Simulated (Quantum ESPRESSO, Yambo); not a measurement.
Two runs on ZnSe (Stilleite).

```
Zn Se
1.0
     0.00000    2.83380    2.83380
     2.83380    0.00000    2.83380
     2.83380    2.83380    0.00000
Zn Se
1 1
Direct
  0.00000 0.00000 0.00000
  0.25000 0.25000 0.25000
```

The cell and positions come from the Crystallography Open Database and are kept as given unless a step says otherwise.

The first (Yambo, G0W0 on PBE, norm-conserving files, 4×4×4 mesh, 137 bands, screening to 142.9 eV, Godby-Needs plasmon pole) moved the gap on the mesh from 1.29 eV to 2.55 eV.

Q: What gap does the second give (Yambo, G0W0 on PBE, norm-conserving files, 4×4×4 mesh, 310 bands, screening to 217.7 eV, Godby-Needs plasmon pole)?

2.53 eV, that is −0.02 eV from the first. More bands and a higher cutoff deepen the correlation part, unequally for the two edges.

In the G0W0 run levels were corrected at 1 k point alone, so a gap called «on the mesh» is the least over those, and an edge elsewhere would be missed.

The 4×4×4 mesh is coarse for this cell, which bears on the long-range parts of exchange and screening.

Measured cost of this study's runs, whether or not they are used above (PBE, ZnSe, 2 atoms, cutoff 78 Ry), all on 4 MPI ranks of Arm Neoverse V1, shared host:

| program | run | k-mesh | bands | wall time |
| --- | --- | --- | --- | --- |
| Quantum ESPRESSO's pw.x | SCF | 6×6×6 | – | 7.8 s |
| Quantum ESPRESSO's pw.x | states at fixed density | 4×4×4 | 310 | 30 s |

Each time is that of one step. Some steps read the files of earlier runs, which need not all be listed here.

[Paths, hosts, dates, memory and timing lines, banners, echoed tables and standing remarks are left out of the program output.]

[Logs are printed without paths, hosts, clocks, repeated set-up lines and the standing remarks that a program may print on its own settings, such as how far it seeks lower states.]

[Runs of the session that timed out or met a known fault of the program may be left out.]

[Hosts, paths, dates, database ids (printed as entryN), source tags and the programs' standing remarks are cut or masked in the printed files.]

[This study's Quantum ESPRESSO runs used version 7.5.]
